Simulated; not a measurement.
**The substitutional impurity Ni_Ca in CaO (Fm-3m) at charge +1**

Wanted: the geometry of Ni_Ca at charge +1 in CaO (Fm-3m), and the states that it brings. We take a cell of 54 host atoms with 1 Ca taken out and 1 Ni put in.

Method: plane-wave PAW DFT, r2SCAN; relaxation and single points of a defect supercell at fixed charge in a uniform background.

## Step 1: Set-up

The cell holds 54 atoms: 26 Ca, 27 O and 1 Ni. Cell: a = 10.173 Å, b = 10.173 Å, c = 10.173 Å, α = 60.0°, β = 60.0°, γ = 60.0°. It derives from CaO (space group Fm-3m). Nearest the centre at fractional (0.667, 0.667, 0.333): Ni51 at 0.00 Å, O28 at 2.40 Å, O44 at 2.40 Å, O32 at 2.40 Å, O34 at 2.40 Å, O46 at 2.40 Å, O50 at 2.40 Å, Ca21 at 3.39 Å. The cell carries charge +1.

Known beforehand: the electronic dielectric constant, 3.85, and the static one, 16.67, computed on the host (DFPT, PBEsol, on the r2SCAN cell), and a cell off the functional's own equilibrium shifts the ionic part.

The cell's shortest repeat is 10.2 Å.

The run is spin-polarised, with the moment locked to 1 μB.

## Step 2: Relaxation, r2SCAN

Each atom starts 0.05 Å or so off its site in a random direction: a symmetric start keeps its symmetry, and would miss off-centre moves and Jahn–Teller distortions. Forces are taken at one point at (¼, ¼, ¼). The cell holds 1 electron fewer than the neutral one, with a uniform background that keeps it neutral on the whole. The electron count is odd, so at least one spin is unpaired; this run locks the moment at 1 μB.

qp1_M1.relax/input.yaml

```yaml
crystal:
  lattice:
    - [0.0, 7.19307716, 7.19307716]
    - [7.19307716, 0.0, 7.19307716]
    - [7.19307716, 7.19307716, 0.0]
  atoms:
    - { symbol: Ca, position: [0.0, 0.0, 0.0] }
    - { symbol: O, position: [0.16666667, 0.16666667, 0.16666667] }
    - { symbol: Ca, position: [0.0, 0.0, 0.33333333] }
    - { symbol: O, position: [0.16666667, 0.16666667, 0.5] }
    - { symbol: Ca, position: [0.0, 0.0, 0.66666667] }
    - { symbol: O, position: [0.16666667, 0.16666667, 0.83333333] }
    - { symbol: Ca, position: [0.0, 0.33333333, 0.0] }
    - { symbol: O, position: [0.16666667, 0.5, 0.16666667] }
    - { symbol: Ca, position: [0.0, 0.33333333, 0.33333333] }
    - { symbol: O, position: [0.16666667, 0.5, 0.5] }
    - { symbol: Ca, position: [0.0, 0.33333333, 0.66666667] }
    - { symbol: O, position: [0.16666667, 0.5, 0.83333333] }
    - { symbol: Ca, position: [0.0, 0.66666667, 0.0] }
    - { symbol: O, position: [0.16666667, 0.83333333, 0.16666667] }
    - { symbol: Ca, position: [0.0, 0.66666667, 0.33333333] }
    - { symbol: O, position: [0.16666667, 0.83333333, 0.5] }
    - { symbol: Ca, position: [0.0, 0.66666667, 0.66666667] }
    - { symbol: O, position: [0.16666667, 0.83333333, 0.83333333] }
    - { symbol: Ca, position: [0.33333333, 0.0, 0.0] }
    - { symbol: O, position: [0.5, 0.16666667, 0.16666667] }
    - { symbol: Ca, position: [0.33333333, 0.0, 0.33333333] }
    - { symbol: O, position: [0.5, 0.16666667, 0.5] }
    - { symbol: Ca, position: [0.33333333, 0.0, 0.66666667] }
    - { symbol: O, position: [0.5, 0.16666667, 0.83333333] }
    - { symbol: Ca, position: [0.33333333, 0.33333333, 0.0] }
    - { symbol: O, position: [0.5, 0.5, 0.16666667] }
    - { symbol: Ca, position: [0.33333333, 0.33333333, 0.33333333] }
    - { symbol: O, position: [0.5, 0.5, 0.5] }
    - { symbol: Ca, position: [0.33333333, 0.33333333, 0.66666667] }
    - { symbol: O, position: [0.5, 0.5, 0.83333333] }
    - { symbol: Ca, position: [0.33333333, 0.66666667, 0.0] }
    - { symbol: O, position: [0.5, 0.83333333, 0.16666667] }
    - { symbol: Ca, position: [0.33333333, 0.66666667, 0.33333333] }
    - { symbol: O, position: [0.5, 0.83333333, 0.5] }
    - { symbol: Ca, position: [0.33333333, 0.66666667, 0.66666667] }
    - { symbol: O, position: [0.5, 0.83333333, 0.83333333] }
    - { symbol: Ca, position: [0.66666667, 0.0, 0.0] }
    - { symbol: O, position: [0.83333333, 0.16666667, 0.16666667] }
    - { symbol: Ca, position: [0.66666667, 0.0, 0.33333333] }
    - { symbol: O, position: [0.83333333, 0.16666667, 0.5] }
    - { symbol: Ca, position: [0.66666667, 0.0, 0.66666667] }
    - { symbol: O, position: [0.83333333, 0.16666667, 0.83333333] }
    - { symbol: Ca, position: [0.66666667, 0.33333333, 0.0] }
    - { symbol: O, position: [0.83333333, 0.5, 0.16666667] }
    - { symbol: Ca, position: [0.66666667, 0.33333333, 0.33333333] }
    - { symbol: O, position: [0.83333333, 0.5, 0.5] }
    - { symbol: Ca, position: [0.66666667, 0.33333333, 0.66666667] }
    - { symbol: O, position: [0.83333333, 0.5, 0.83333333] }
    - { symbol: Ca, position: [0.66666667, 0.66666667, 0.0] }
    - { symbol: O, position: [0.83333333, 0.83333333, 0.16666667] }
    - { symbol: Ni, position: [0.66666667, 0.66666667, 0.33333333], spin: 1.0 }
    - { symbol: O, position: [0.83333333, 0.83333333, 0.5] }
    - { symbol: Ca, position: [0.66666667, 0.66666667, 0.66666667] }
    - { symbol: O, position: [0.83333333, 0.83333333, 0.83333333] }
  host:
    repeats: [3, 3, 3]
    atoms:
      - { symbol: Ca, position: [0.0, 0.0, 0.0] }
      - { symbol: O, position: [0.5, 0.5, 0.5] }
total_charge: 1
basis:
  ecutwfc: 500
  xc_grid: 2
hamiltonian:
  xc: r2scan
  pseudopotentials: { kind: paw, paw: { folder: soft_1 } }
kpoints:
  mp_grid: { grid: [1, 1, 1], shift: [0.25, 0.25, 0.25] }
magnetization:
  spin_polarized: true
  initial_magnetization: 1
  spin_locking: { lock_magnetization: hard }
scf:
  occupations: { method: fixed }
  max_iter: 80
output:
  forces: true
  charged_corrections:
    epsilon: 3.85
    static_epsilon: 16.67
    defect_position: [0.666667, 0.666667, 0.333333]
relax:
  f_tol: 0.02
  max_steps: 80
  random_displacement: { amplitude: 0.05, seed: 5678 }
checkpoint:
  write: "../qp1_M1.relax.run"
  compress: false
  write_wavefunctions: true
  write_every: 100000
```

Run with:

```sh
$ dft run input.yaml --threads 4 --pin off --max-ram 15073MiB --backend cpu --events-out ev --progress --plain --runs-dir out
```

Numbers of over 12 decimals in the logs are rounded to 6 here.

Log:

```text
[... repeated set-up lines and file paths are left out, and long positions are rounded to six places ...]
Warning: This run holds its total moment fixed (magnetization.spin_locking.lock_magnetization: hard) and mixes its density by anderson or broyden (scf.mixing.algorithm, typed or taken by auto). [...]
Engine: dft, aarch64-unknown-linux-gnu
Pseudopotentials: kind: paw
Pseudopotential: Ca, paw, valence charge 10, recommended cutoff 500 eV (meta_gga), soft_1/Ca.paw
Pseudopotential: O, paw, valence charge 6, recommended cutoff 500 eV (meta_gga), soft_1/O.paw
Pseudopotential: Ni, paw, valence charge 18, recommended cutoff 500 eV (meta_gga), soft_1/Ni.paw
Functional definition: r2SCAN
  parameter k0 = 0.174
  parameter k1 = 0.065
  parameter a1 = 4.9479
  exchange = r2scan_x(k0 = k0, k1 = k1, a1 = a1)
  correlation = r2scan_c
Crystal: 54 atoms, lattice volume = 744.345 Å³
Basis set: ecut = 500 eV, 18883 PW (Γ), exchange–correlation on 150×150×150 points (8 copies of the dense FFT grid, shifted against one another)
Bands: 274, of which v1, the nominal top of the filled ones, is band 220 counted from 1 (219 counted from 0)
Symmetry: 1 space group operations
k-points: 1
Non-local potential: Ca, projectors of the file, l = 0: 3, l = 1: 2, l = 2: 2
Non-local potential: O, projectors of the file, l = 0: 2, l = 1: 2, l = 2: 1
Non-local potential: Ni, projectors of the file, l = 0: 3, l = 1: 2, l = 2: 3, l = 3: 1
PAW form: soft (Blöchl's): semilocal exchange-correlation on the pseudo side does not see the compensation charge
PAW frozen core: Ca, regenerated for the run's functional (the file was generated under x = pbe(κ = 0.804, μ = 0.219515), c = pbe(β = 0.066725))
PAW frozen core: O, regenerated for the run's functional (the file was generated under x = pbe(κ = 0.804, μ = 0.219515), c = pbe(β = 0.066725))
PAW frozen core: Ni, regenerated for the run's functional (the file was generated under x = pbe(κ = 0.804, μ = 0.219515), c = pbe(β = 0.066725))
PAW one-centre angular grid: Ca, 302 points (default); XC on 160 Gauss nodes
PAW one-centre angular grid: O, 302 points (default); XC on 160 Gauss nodes
PAW one-centre angular grid: Ni, 590 points (default); XC on 160 Gauss nodes
Initial density: superposition of atomic densities (chi_scale 0.1, normalization cell, long waves kept (reshape's long-wave potential 0.29 eV rms))
Starting moments: Σ|m| = 1 μB on 1 of 54 sites
Initial wavefunctions: pseudopotential atomic-orbital guess
Functional: x = r2scan, c = r2scan; τ floored in thin density (d = 2e-4 eV/Å³)
SCF iter   1: F=—  HF=-68677.482235 eV  |F-HF|=—  |Δ(HF+E_count)|=         —  Δρ=1.03e-1 (↑5.05e-2 ↓1.03e-1)  dr2=2.23e2  dr2_τ=5.81e-1  dr2_m=8.86e0  M=1.000 μB ∫|m|=4.872 μB  β_m=1.20  ethr=3.10e-3  ⟨swp⟩=7.5  Hψ=2034  notcnv=0  defer=102
preconditioner: auto → Resta (q_TF=auto, 2.498 Å⁻¹)  ε∞=3.2  [insulator: Δε(μ)=0.027 eV  Ē_g=17.729 eV  n_scr=180 (ndim 8)  ℏωp=26.5 eV  f_vac=0.000  ε∞_Penn≈3.2]
spin=Collinear: Resta preconditioning applied to the charge; magnetization (m = ρ↑ − ρ↓) channel mixes plain (no charge-response kernel on spin).
SCF iter   2: F=—  HF=-68679.137494 eV  |F-HF|=—  |Δ(HF+E_count)|=    1.66e0  Δρ=1.30e-1 (↑2.76e-2 ↓1.30e-1)  dr2=1.13e2  dr2_τ=4.01e-1  dr2_m=2.41e1  M=1.000 μB ∫|m|=1.318 μB  β_m=1.20  ethr=3.10e-3  ⟨swp⟩=3.5  Hψ=1597  notcnv=0  defer=105  κ⁻¹=1.0e0(r=1)
SCF iter   3: F=—  HF=-68664.976859 eV  |F-HF|=—  |Δ(HF+E_count)|=    1.42e1  Δρ=3.86e-2 (↑2.73e-2 ↓3.86e-2)  dr2=2.50e1  dr2_τ=1.84e-1  dr2_m=4.10e-1  M=1.000 μB ∫|m|=1.363 μB  β_m=1.20  ethr=3.10e-3  ⟨swp⟩=4.0  Hψ=1207  notcnv=0  defer=103  κ⁻¹=1.9e-2(r=2)
SCF iter   4: F=—  HF=-68665.097680 eV  |F-HF|=—  |Δ(HF+E_count)|=   1.21e-1  Δρ=2.51e-2 (↑2.38e-2 ↓2.51e-2)  dr2=1.81e1  dr2_τ=1.25e-1  dr2_m=1.41e-1  M=1.000 μB ∫|m|=1.376 μB  β_m=1.20  ethr=3.10e-3  ⟨swp⟩=3.5  Hψ=1044  notcnv=0  defer=102  κ⁻¹=1.8e-2(r=3)
SCF iter   5: F=—  HF=-68664.355950 eV  |F-HF|=—  |Δ(HF+E_count)|=   7.42e-1  Δρ=1.81e-2 (↑1.00e-2 ↓1.81e-2)  dr2=4.95e0  dr2_τ=3.80e-2  dr2_m=4.89e-1  M=1.000 μB ∫|m|=1.533 μB  β_m=1.20  ethr=3.10e-3  ⟨swp⟩=2.0  Hψ=602  notcnv=0  defer=102  κ⁻¹=1.5e-3(r=4)
SCF iter   6: F=—  HF=-68665.348459 eV  |F-HF|=—  |Δ(HF+E_count)|=   9.93e-1  Δρ=1.70e-2 (↑1.70e-2 ↓1.54e-2)  dr2=5.92e0  dr2_τ=3.77e-2  dr2_m=2.40e-1  M=1.000 μB ∫|m|=2.645 μB  β_m=1.20  ethr=1.13e-3  ⟨swp⟩=3.5  Hψ=1049  notcnv=0  defer=101  κ⁻¹=5.5e-4(r=5)
SCF iter   7: F=—  HF=-68665.083593 eV  |F-HF|=—  |Δ(HF+E_count)|=   2.65e-1  Δρ=8.28e-3 (↑8.28e-3 ↓5.05e-3)  dr2=1.10e0  dr2_τ=8.25e-3  dr2_m=3.67e-2  M=1.000 μB ∫|m|=2.839 μB  β_m=1.20  ethr=1.13e-3  ⟨swp⟩=2.0  Hψ=974  notcnv=0  defer=103  κ⁻¹=2.7e-4(r=6)
SCF iter   8: F=—  HF=-68665.230045 eV  |F-HF|=—  |Δ(HF+E_count)|=   1.46e-1  Δρ=1.67e-2 (↑1.67e-2 ↓4.21e-3)  dr2=2.32e0  dr2_τ=2.19e-2  dr2_m=4.82e-1  M=1.000 μB ∫|m|=2.376 μB  β_m=1.20  ethr=2.51e-4  ⟨swp⟩=3.5  Hψ=982  notcnv=0  defer=102  κ⁻¹=1.2e-4(r=7)
SCF iter   9: F=—  HF=-68665.370135 eV  |F-HF|=—  |Δ(HF+E_count)|=   1.40e-1  Δρ=4.03e-3 (↑4.03e-3 ↓2.56e-3)  dr2=1.78e-1  dr2_τ=2.47e-3  dr2_m=3.02e-2  M=1.000 μB ∫|m|=2.822 μB  β_m=1.20  ethr=2.51e-4  ⟨swp⟩=2.5  Hψ=1036  notcnv=0  defer=103  κ⁻¹=4.8e-5(r=8)
SCF iter  10: F=—  HF=-68665.504748 eV  |F-HF|=—  |Δ(HF+E_count)|=   1.35e-1  Δρ=1.96e-3 (↑1.96e-3 ↓1.80e-3)  dr2=3.98e-2  dr2_τ=5.95e-4  dr2_m=1.34e-2  M=1.000 μB ∫|m|=2.807 μB  β_m=1.20  ethr=4.06e-5  ⟨swp⟩=3.0  Hψ=902  notcnv=0  defer=105  κ⁻¹=8.2e-5(r=8)
SCF iter  11: F=—  HF=-68665.549643 eV  |F-HF|=—  |Δ(HF+E_count)|=   4.49e-2  Δρ=8.45e-4 (↑6.28e-4 ↓8.45e-4)  dr2=1.39e-2  dr2_τ=8.24e-5  dr2_m=5.72e-4  M=1.000 μB ∫|m|=2.816 μB  β_m=1.20  ethr=9.06e-6  ⟨swp⟩=3.0  Hψ=902  notcnv=0  defer=105  κ⁻¹=3.5e-5(r=8)
SCF iter  12: F=—  HF=-68665.561333 eV  |F-HF|=—  |Δ(HF+E_count)|=   1.17e-2  Δρ=4.98e-4 (↑3.87e-4 ↓4.98e-4)  dr2=5.38e-3  dr2_τ=3.91e-5  dr2_m=2.29e-4  M=1.000 μB ∫|m|=2.852 μB  β_m=1.20  ethr=3.16e-6  ⟨swp⟩=2.5  Hψ=1265  notcnv=0  defer=103  κ⁻¹=4.3e-5(r=8)
SCF iter  13: F=—  HF=-68665.565630 eV  |F-HF|=—  |Δ(HF+E_count)|=   4.30e-3  Δρ=2.28e-4 (↑2.16e-4 ↓2.28e-4)  dr2=1.20e-3  dr2_τ=9.69e-6  dr2_m=8.12e-5  M=1.000 μB ∫|m|=2.867 μB  β_m=1.20  ethr=1.22e-6  ⟨swp⟩=2.0  Hψ=990  notcnv=0  defer=103  κ⁻¹=1.2e-5(r=8)
SCF iter  14: F=—  HF=-68665.565975 eV  |F-HF|=—  |Δ(HF+E_count)|=   3.45e-4  Δρ=1.39e-4 (↑1.39e-4 ↓1.08e-4)  dr2=2.84e-4  dr2_τ=3.26e-6  dr2_m=1.05e-5  M=1.000 μB ∫|m|=2.876 μB  β_m=1.20  ethr=2.73e-7  ⟨swp⟩=2.0  Hψ=898  notcnv=0  defer=105  κ⁻¹=8.0e-6(r=8)
[...]
SCF iter   2: F=—  HF=-68666.750495 eV  |F-HF|=—  |Δ(HF+E_count)|=   2.82e-3  Δρ=1.97e-4 (↑1.97e-4 ↓1.83e-4)  dr2=3.37e-4  dr2_τ=1.26e-5  dr2_m=2.20e-6  M=1.000 μB ∫|m|=1.498 μB  β_m=1.20  ethr=2.31e-7  ⟨swp⟩=2.0  Hψ=1031  notcnv=0  defer=105  κ⁻¹=1.0e0(r=1)
SCF iter   3: F=—  HF=-68666.750539 eV  |F-HF|=—  |Δ(HF+E_count)|=   4.49e-5  Δρ=1.28e-4 (↑1.23e-4 ↓1.28e-4)  dr2=1.34e-4  dr2_τ=4.96e-6  dr2_m=3.32e-7  M=1.000 μB ∫|m|=1.498 μB  β_m=1.20  ethr=7.67e-8  ⟨swp⟩=2.0  Hψ=677  notcnv=0  defer=92  κ⁻¹=2.8e-2(r=2)
SCF iter   4: F=—  HF=-68666.750608 eV  |F-HF|=—  |Δ(HF+E_count)|=   6.87e-5  Δρ=5.19e-5 (↑5.17e-5 ↓5.19e-5)  dr2=2.70e-5  dr2_τ=8.09e-7  dr2_m=4.86e-7  M=1.000 μB ∫|m|=1.497 μB  β_m=1.20  ethr=3.05e-8  ⟨swp⟩=2.0  Hψ=893  notcnv=0  defer=92  κ⁻¹=1.5e-2(r=3)
SCF iter   5: F=—  HF=-68666.752017 eV  |F-HF|=—  |Δ(HF+E_count)|=   1.41e-3  Δρ=1.97e-5 (↑1.97e-5 ↓1.89e-5)  dr2=4.71e-6  dr2_τ=1.47e-7  dr2_m=2.30e-8  M=1.000 μB ∫|m|=1.497 μB  β_m=1.20  ethr=6.15e-9  ⟨swp⟩=2.0  Hψ=893  notcnv=0  defer=92  κ⁻¹=1.7e-3(r=4)
SCF iter   6: F=—  HF=-68666.752019 eV  |F-HF|=—  |Δ(HF+E_count)|=   2.14e-6  Δρ=8.78e-6 (↑8.28e-6 ↓8.78e-6)  dr2=1.40e-6  dr2_τ=3.30e-8  dr2_m=1.49e-8  M=1.000 μB ∫|m|=1.497 μB  β_m=1.20  ethr=1.07e-9  ⟨swp⟩=2.0  Hψ=893  notcnv=0  defer=92  κ⁻¹=2.6e-4(r=5)
SCF iter   7: F=—  HF=-68666.752019 eV  |F-HF|=—  |Δ(HF+E_count)|=   3.51e-7  Δρ=4.16e-6 (↑3.73e-6 ↓4.16e-6)  dr2=2.04e-7  dr2_τ=7.15e-9  dr2_m=4.54e-9  M=1.000 μB ∫|m|=1.497 μB  β_m=1.20  ethr=3.18e-10  ⟨swp⟩=2.0  Hψ=893  notcnv=0  defer=92  κ⁻¹=6.4e-5(r=6)
SCF iter   8: F=-68666.752019 eV  HF=-68666.752019 eV  |F-HF|=6.69e-8  |Δ(HF+E_count)|=   1.15e-7  Δρ=2.65e-6 (↑2.65e-6 ↓2.57e-6)  dr2=5.94e-8  dr2_τ=2.40e-9  dr2_m=1.09e-9  M=1.000 μB ∫|m|=1.497 μB  ethr=2.28e-11  ⟨swp⟩=3.0  Hψ=1434  notcnv=0
SCF 10 converged in 8 iterations: F = -68666.752019 eV  dr2 = 5.94e-8
relax step  10: F+E_penalty+E_count = -68666.75201948 eV  Δ(F+E_penalty+E_count) = -5.741e-4 eV  max|allowed force component| = 4.278e-3 eV/Å  Δτ_max = 0.0057 Å  (8 SCF iters, accepted)
NSCF: frozen V_eff on 1 k-points
the band table was solved once a step of the walk had ended and its energy, with any forces and stress, was formed, with the checks that follow a solve (2481 applications of the Hamiltonian). They found nothing against the state; [...]
iter 1 solved again at ethr=1.35e-11 eV; its pass at ethr=3.10e-3 eV (dr2=5.95e-8 eV) is discarded
SCF iter   1: F=—  HF=-68666.752019 eV  |F-HF|=—  |Δ(HF+E_count)|=         —  Δρ=2.65e-6 (↑2.65e-6 ↓2.57e-6)  dr2=5.94e-8  dr2_τ=2.40e-9  dr2_m=1.09e-9  M=1.000 μB ∫|m|=1.497 μB  β_m=1.20  ethr=1.35e-11  ⟨swp⟩=2.0  Hψ=1530  notcnv=0
SCF iter   2: F=-68666.752019 eV  HF=-68666.752019 eV  |F-HF|=4.90e-8  |Δ(HF+E_count)|=   3.34e-8  Δρ=1.93e-6 (↑1.88e-6 ↓1.93e-6)  dr2=3.33e-8  dr2_τ=1.25e-9  dr2_m=6.30e-10  M=1.000 μB ∫|m|=1.497 μB  ethr=1.35e-11  ⟨swp⟩=3.0  Hψ=1003  notcnv=0
SCF 11 converged in 2 iterations: F = -68666.752019 eV  dr2 = 3.33e-8
NSCF: frozen V_eff on 1 k-points
the band table was solved once a step of the walk had ended and its energy, with any forces and stress, was formed, with the checks that follow a solve (1762 applications of the Hamiltonian). They found nothing against the state; [...]
SCF converged after 2 iterations
Stability not checked: this state was not tested for a lower state beside it, because the mixer in use, unlike msr1, does not test its closes by its own steps (another_mixer; see scf.mixing.algorithm and scf.lower_state_search)
Magnetization: 1.0000 μB (220.0000 up, 219.0000 down)
Absolute magnetization: 1.4937 μB (∫|ρ↑−ρ↓|, with the PAW one-centre terms)
Spin contamination: 0.0606 ħ² per cell (⟨S²⟩ above its minimum at these occupations)
Per-site moments (μB) at R_I (Å): [(-1.1292037317244531e-5, 0.973427), (0.000195362, 0.974423), (-7.032116624594925e-6, 0.989062), [... 51 left out ...]
Free energy (F): -68666.752019 eV
Harris-Foulkes:  -68666.752019 eV  (|F-HF|=4.90e-8)
Internal energy: -68666.752019 eV  (E = F + TS)
E sigma→0 (E₀):  -68666.752019 eV
Fermi energy:    7.397850 (↑ 7.397850, ↓ 7.342041) eV
--- Per-component energies (eV) ---
  E_band       = -3450.263473
  E_kinetic    = 11568.644023
  E_local      = -28262.216831  (includes V_loc(G=0)·N_el)
  E_nonlocal   = 3608.339998
  E_hartree    = 10225.582287
  E_xc         = -5370.146113
  E_vxc        = -7653.088104  (∫ρ·V_xc dr)
  E_paw        = -28755.347276  (= ΣΔE_a)
  E_vpaw       = -3634.745597  (= ΣTr[D̂ρ^β])
  E_aug_tail   = 0.007636  (compensation charges beyond the density's cutoff)
  E_vtau       = 471.631107  (kinetic-family band-sum trace: ∫τ·v_τ [+ j·A + Jᵃ·Aᵃ] dr)
  E_ewald      = -31674.715961
  E_core_change = -6.899782  (= ΣΔE_core)
  E_smearing   = -0.000000  (= −TS)
  E_closure    = -0.000000  (closes the sum)
  E_deformation_potential = 19.135161  (in the stress; not in F)
  Σ components = -68666.752019   (vs F -68666.752019, Δ=0.00e0)
--- Forces (eV/Å), atoms counted from 1 ---
  atom   1  Ca    -0.00020478     0.00159447     0.00285602
  atom   2  O      0.00070437    -0.00182915     0.00151686
  [... 25 atoms left out ...]
  atom  28  O      0.00449527     0.00062320     0.00124805
  [... 3 atoms left out ...]
  atom  32  O     -0.00002509     0.00090173     0.00165410
  atom  33  Ca     0.00069830    -0.00181888     0.00199492
  atom  34  O     -0.00100524     0.00062872    -0.00305861
  atom  35  Ca     0.00176116     0.00344323    -0.00079521
  [... 8 atoms left out ...]
  atom  44  O     -0.00288418    -0.00088393     0.00353220
  atom  45  Ca     0.00038620     0.00335018     0.00170263
  atom  46  O      0.00058091     0.00053189    -0.00007908
  [... 3 atoms left out ...]
  atom  50  O     -0.00270820     0.00030304     0.00216764
  atom  51  Ni     0.00124383    -0.00060451    -0.00089741
  [... 3 atoms left out ...]
  max |Σ_I F_I| component: 2.60e-2 eV/Å
--- Charged-cell corrections in eV (Makov–Payne, q = +1.000 e, ε = 16.670) ---
  F (periodic)     = -68666.752019  (uncorrected; the corrections below are reported, never added to it)
  E_corr1          = +0.137647  (monopole, q²α_M/2εL)
  F Makov-Payne    = -68666.614372  (F + E_corr1; no measured alignment; for a localised charge, not one spread in a band: unchecked)
  no potential alignment in this run, which stands beside a crystal: run the host's input off dft write-host-input, and read the two finished runs by dft place-levels (neither reads a slab, a wire or a sheet, whose cell leaves a vacuum)
--- Band table (eV) ---
  k-point 0 ↑: bands = ["-100.2935", "-59.1751", "-59.1090", "-59.1044", [... 266 left out ...] "15.7285", "15.7308", "15.7995", "15.8208"]
  k-point 0 ↓: bands = ["-98.4582", "-57.6611", "-57.6598", "-56.8142", [... 266 left out ...] "15.7299", "15.7538", "15.8021", "15.8208"]
--- Relaxed structure (10 steps of the walk, 8 accepted, 0 SCFs on fresh bases) ---
  F+E_penalty+E_count = -68666.75201948 eV   max|allowed force component| = 4.278e-3 eV/Å
  atoms:
    - { symbol: Ca, position: [0.003168, 0.002586, -0.002235] }
    - { symbol: O, position: [0.163712, 0.170211, 0.165599] }
    [... 25 atoms left out ...]
    - { symbol: O, position: [0.526028, 0.525419, 0.474828] }
    [... 3 atoms left out ...]
    - { symbol: O, position: [0.497288, 0.836498, 0.163725] }
    - { symbol: Ca, position: [0.336394, 0.670040, 0.330181] }
    - { symbol: O, position: [0.526206, 0.807701, 0.474969] }
    - { symbol: Ca, position: [0.337829, 0.666591, 0.663167] }
    [... 8 atoms left out ...]
    - { symbol: O, position: [0.808358, 0.525508, 0.192526] }
    - { symbol: Ca, position: [0.667232, 0.337072, 0.333641] }
    - { symbol: O, position: [0.837174, 0.496736, 0.503561] }
    [... 3 atoms left out ...]
    - { symbol: O, position: [0.808545, 0.807649, 0.192642] }
    - { symbol: Ni, position: [0.667382, 0.666483, 0.333788] }
    [... 3 atoms left out ...]
```

The job ended after 8.6 min (4 threads of Arm Neoverse V1, shared host; peak memory 3.3 GiB).

(Continued in part 2 of 2.)

[Logs are printed without paths, hosts, clocks, repeated set-up lines and the standing remarks that a program may print on its own settings, such as how far it seeks lower states.]

[Hosts, paths, dates, database ids (printed as entryN), source tags and the programs' standing remarks are cut or masked in the printed files.]

[A defect's name tells the site on which it was built; relaxed atoms can leave that site.]

[For some hosts the program warned that the k-mesh of the response run may be too coarse for force constants and the static dielectric constant; such warnings are not shown here.]
